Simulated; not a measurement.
# One crystal, many levels of theory: AlBO3 (R-3c), part 2 of 2

What gap does each level of theory give for AlBO3 (R-3c), and in what time?

Density functionals, hybrids and G0W0, plane waves, PAW. Known limits of the many-body steps: finite bands, screening cutoff and k mesh; no spin-orbit coupling in G0W0.

So far. Step 8 (G0W0@PBE, 4×4×4 mesh, 329 empty bands, screening to 150 …): Over 12 of 13 irreducible mesh points the G0W0 gap is 8.560 eV, from k = Γ to k = (0.250, 0.250, 0.250). The PBE gap of this run on the mesh is 5.941 eV. The two states that bound the G0W0 gap lie that far apart at the start, so the correction of the gap is 8.560 − 5.941 = +2.619 eV.

In doubt: masses and optical values from hybrid runs of this build are listed as unsure (step 9), which bears on the screening that GW takes from such a start.

## (10) G0W0@LDA, 4×4×4 mesh, 329 empty bands, screening to 150 eV

This step: G0W0 on LDA, plane waves, PAW.

Contents of input.yaml:

```yaml
crystal:
  lattice:
    - [2.2319, 1.2885880658, 4.5816666667]
    - [-2.2319, 1.2885880658, 4.5816666667]
    - [0.0, -2.5771761316, 4.5816666667]
  atoms:
    - { symbol: Al, position: [0.0, 0.0, 0.0] }
    - { symbol: Al, position: [0.5, 0.5, 0.5] }
    - { symbol: B, position: [0.25, 0.25, 0.25] }
    - { symbol: B, position: [0.75, 0.75, 0.75] }
    - { symbol: O, position: [0.94098, 0.55902, 0.25] }
    - { symbol: O, position: [0.25, 0.94098, 0.55902] }
    - { symbol: O, position: [0.55902, 0.25, 0.94098] }
    - { symbol: O, position: [0.05902, 0.44098, 0.75] }
    - { symbol: O, position: [0.75, 0.05902, 0.44098] }
    - { symbol: O, position: [0.44098, 0.75, 0.05902] }
kpoints:
  mp_grid: { grid: [4, 4, 4] }
hamiltonian:
  xc: lda
scf:
  occupations: { method: fixed }
gw:
  n_empty_bands: 329
  ecut_chi: 150.0
  qp_bands: [v3, c3]
  qp_kpoints: band_edges
  screening: { model: contour_deformation }
```

The run is started by

```bash
> dft run input.yaml --threads 3 --pin off --max-ram 64512MiB --backend cuda --events-out ev --progress --plain --runs-dir out --devices 1 --max-vram 24GiB  # rebuilt from the run's record
```

It took 27 s on 1 × NVIDIA H100 80GB HBM3 (shared by 3 runs) with 3 threads of AMD EPYC 7R13 (Zen 3), shared host; peak memory 1.4 GiB.

Numbers from this step:

| Property | Result |
| --- | --- |
| bands summed | 353 |
| RPA ε∞ on this mesh (eigenvalues) | 2.947, 3.230, 3.230 |
| plane waves in the screening matrix | 333 |
| G0W0 gap over the corrected points | 8.559 eV |
| k of the valence top | 0, 0, 0 |
| k of the conduction bottom | 0.25, 0.25, 0.25 |
| starting gap on the mesh | 5.722 eV |
| Z at the valence top | 0.8000 |
| Z at the conduction bottom | 0.8435 |
| least direct G0W0 gap over the corrected points | 8.781 eV |

Over 12 of 13 irreducible mesh points the G0W0 gap is 8.559 eV, from k = Γ to k = (0.250, 0.250, 0.250). The LDA gap of this run on the mesh is 5.722 eV. The two states that bound the G0W0 gap lie that far apart at the start, so the correction of the gap is 8.559 − 5.722 = +2.837 eV. G0W0@LDA against G0W0@HSE06 with 353 bands: 8.559 − 9.375 = −0.816 eV, with the same mesh, files and cutoffs, and both edges at the same k points.

## (11) Gap and time by level

Each gap is the least one over the points named; times are wall times on shared hosts, not benchmarks. A G0W0 time includes the run's own self-consistent start. Runs with listed points see these and the mesh alone, so an edge that moves elsewhere is missed. Rows marked * are further runs, not shown as steps, whose inputs differ from the G0W0 step on the same start in the columns given; solver thresholds can differ too.

| level | mesh | files, cutoff | bands summed, screening | points | gap (eV) | valence top | conduction bottom | least direct gap (eV) | time |
| --- | --- | --- | --- | --- | --- | --- | --- | --- | --- |
| LDA | 6×6×6 | soft_2 PAW, 420 eV | - | mesh and listed points | 5.722 | Γ | (0.250, 0.250, 0.250) | 5.853 | 11 s |
| PBE | 6×6×6 | soft_2 PAW, 420 eV | - | mesh and path | 5.941 | Γ | (0.250, 0.250, 0.250) | 6.059 | 4.7 s |
| r2SCAN | 6×6×6 | soft_2 PAW, 500 eV | - | mesh and listed points | 6.840 | Γ | (0.250, 0.250, 0.250) | 6.942 | 7.4 s |
| HSE06 | 4×4×4 | soft_2 PAW, 420 eV | - | mesh and listed points | 7.930 | Γ | (0.250, 0.250, 0.250) | 8.046 | 23 s |
| PBE0 | 4×4×4 | soft_2 PAW, 420 eV | - | mesh and listed points | 8.709 | Γ | (0.250, 0.250, 0.250) | 8.825 | 40 s |
| DDH-PBE0 | 4×4×4 | soft_2 PAW, 420 eV | - | mesh and listed points | 9.400 | Γ | (0.250, 0.250, 0.250) | 9.516 | 60 s |
| G0W0@PBE* | 4×4×4 | soft_2 PAW, 420 eV | 140, 75 eV | 12 of 13 irreducible mesh points | 8.447 | Γ | (0.250, 0.250, 0.250) | 8.672 | 6.9 s |
| G0W0@PBE | 4×4×4 | soft_2 PAW, 420 eV | 353, 150 eV | 12 of 13 irreducible mesh points | 8.560 | Γ | (0.250, 0.250, 0.250) | 8.782 | 15 s |
| G0W0@HSE06 | 4×4×4 | soft_2 PAW, 420 eV | 353, 150 eV | 12 of 13 irreducible mesh points | 9.375 | Γ | (0.250, 0.250, 0.250) | 9.600 | 43 s |
| G0W0@LDA | 4×4×4 | soft_2 PAW, 420 eV | 353, 150 eV | 12 of 13 irreducible mesh points | 8.559 | Γ | (0.250, 0.250, 0.250) | 8.781 | 27 s |

## (12) Results

| Item | Value |
| --- | --- |
| LDA, over mesh and listed points | 5.722 eV |
| PBE, over mesh and path | 5.941 eV |
| r2SCAN, over mesh and listed points | 6.840 eV |
| HSE06, over mesh and listed points | 7.930 eV |
| PBE0, over mesh and listed points | 8.709 eV |
| DDH-PBE0, over mesh and listed points | 9.400 eV |
| G0W0@PBE (353 bands, 4×4×4), over 12 of 13 irreducible mesh points | 8.560 eV |
| G0W0@HSE06, over 12 of 13 irreducible mesh points | 9.375 eV |
| G0W0@LDA, over 12 of 13 irreducible mesh points | 8.559 eV |
| known limits | finite bands, screening cutoff and k mesh; no spin-orbit coupling in G0W0 |

The rows run from 5.722 eV (LDA) to 9.400 eV (DDH-PBE0). They differ in mesh, plane-wave cutoff, bands and screening cutoff of G0W0 and the points over which the gap was sought as well as in level, so only pairs that share these are like for like. PBE against LDA: 5.941 − 5.722 = +0.219 eV, with the same mesh, files and cutoff, and both edges at the same k points. PBE0 against HSE06: 8.709 − 7.930 = +0.779 eV, with the same mesh, files and cutoff, and both edges at the same k points. DDH-PBE0 against PBE0: 9.400 − 8.709 = +0.691 eV, with the same mesh, files and cutoff, and both edges at the same k points. G0W0@HSE06 against G0W0@PBE with 353 bands: 9.375 − 8.560 = +0.815 eV, with the same mesh, files and cutoffs, and both edges at the same k points. G0W0@LDA against G0W0@HSE06 with 353 bands: 8.559 − 9.375 = −0.816 eV, with the same mesh, files and cutoffs, and both edges at the same k points. The dielectric-dependent hybrid took 0.311 of exact exchange, against 0.25 in PBE0. G0W0@PBE (353 bands, 4×4×4) moves the gap of its own start on the mesh by 8.560 − 5.941 = +2.619 eV, between the same two levels. Both edges that PBE shows over mesh and path lie at k points where levels were corrected. Levels at other points were not corrected, so a lower G0W0 gap elsewhere in the zone is not ruled out. G0W0@HSE06 moves the gap of its own start on the mesh by 9.375 − 7.930 = +1.445 eV, between the same two levels. Both edges that HSE06 shows over mesh and listed points lie at k points where levels were corrected. Levels at other points were not corrected, so a lower G0W0 gap elsewhere in the zone is not ruled out. G0W0@LDA moves the gap of its own start on the mesh by 8.559 − 5.722 = +2.837 eV, between the same two levels. Both edges that LDA shows over mesh and listed points lie at k points where levels were corrected. Levels at other points were not corrected, so a lower G0W0 gap elsewhere in the zone is not ruled out. For G0W0@PBE: from 140 bands and 75 eV to 353 bands and 150 eV the gap moves by 8.560 − 8.447 = +0.113 eV; bands and screening cutoff rise together, so their parts are not told apart. Two runs can't test a law of convergence, so the limit is not known. The other G0W0 rows are shown at one basis each (353 bands), so their distance from the limit is not known here. The G0W0 runs are scalar-relativistic. No pair of G0W0 runs that differ in the mesh alone is shown (4×4×4 is a supercell whose nearest images lie 18 Å apart), so the error from the mesh is not known here. G0W0 is shown with one set of atomic data (soft_2 PAW), so the error from the files is not known here.

[Paths, hosts, dates, memory and timing lines, banners, echoed tables and standing remarks are left out of the program output.]

[Logs are printed without paths, hosts, clocks, repeated set-up lines and the standing remarks that a program may print on its own settings, such as how far it seeks lower states.]

[Runs of the session that timed out or met a known fault of the program may be left out.]

[Cells called generated may have been cut or substituted from an entry of the Crystallography Open Database or the Materials Project.]

[Hosts, paths, dates, database ids (printed as entryN), source tags and the programs' standing remarks are cut or masked in the printed files.]

[Where an RPA ε∞ is given, it is that of the G0W0 mesh and is not shown converged in it. Names of k-points follow the symmetry that the program found, which can be lower than the space group named. Band edges on a path are those of the sampled points; other points can move an edge, and change direct to indirect where valleys lie close.]

[Hybrid gaps are those of their k-mesh and are not shown converged in it.]
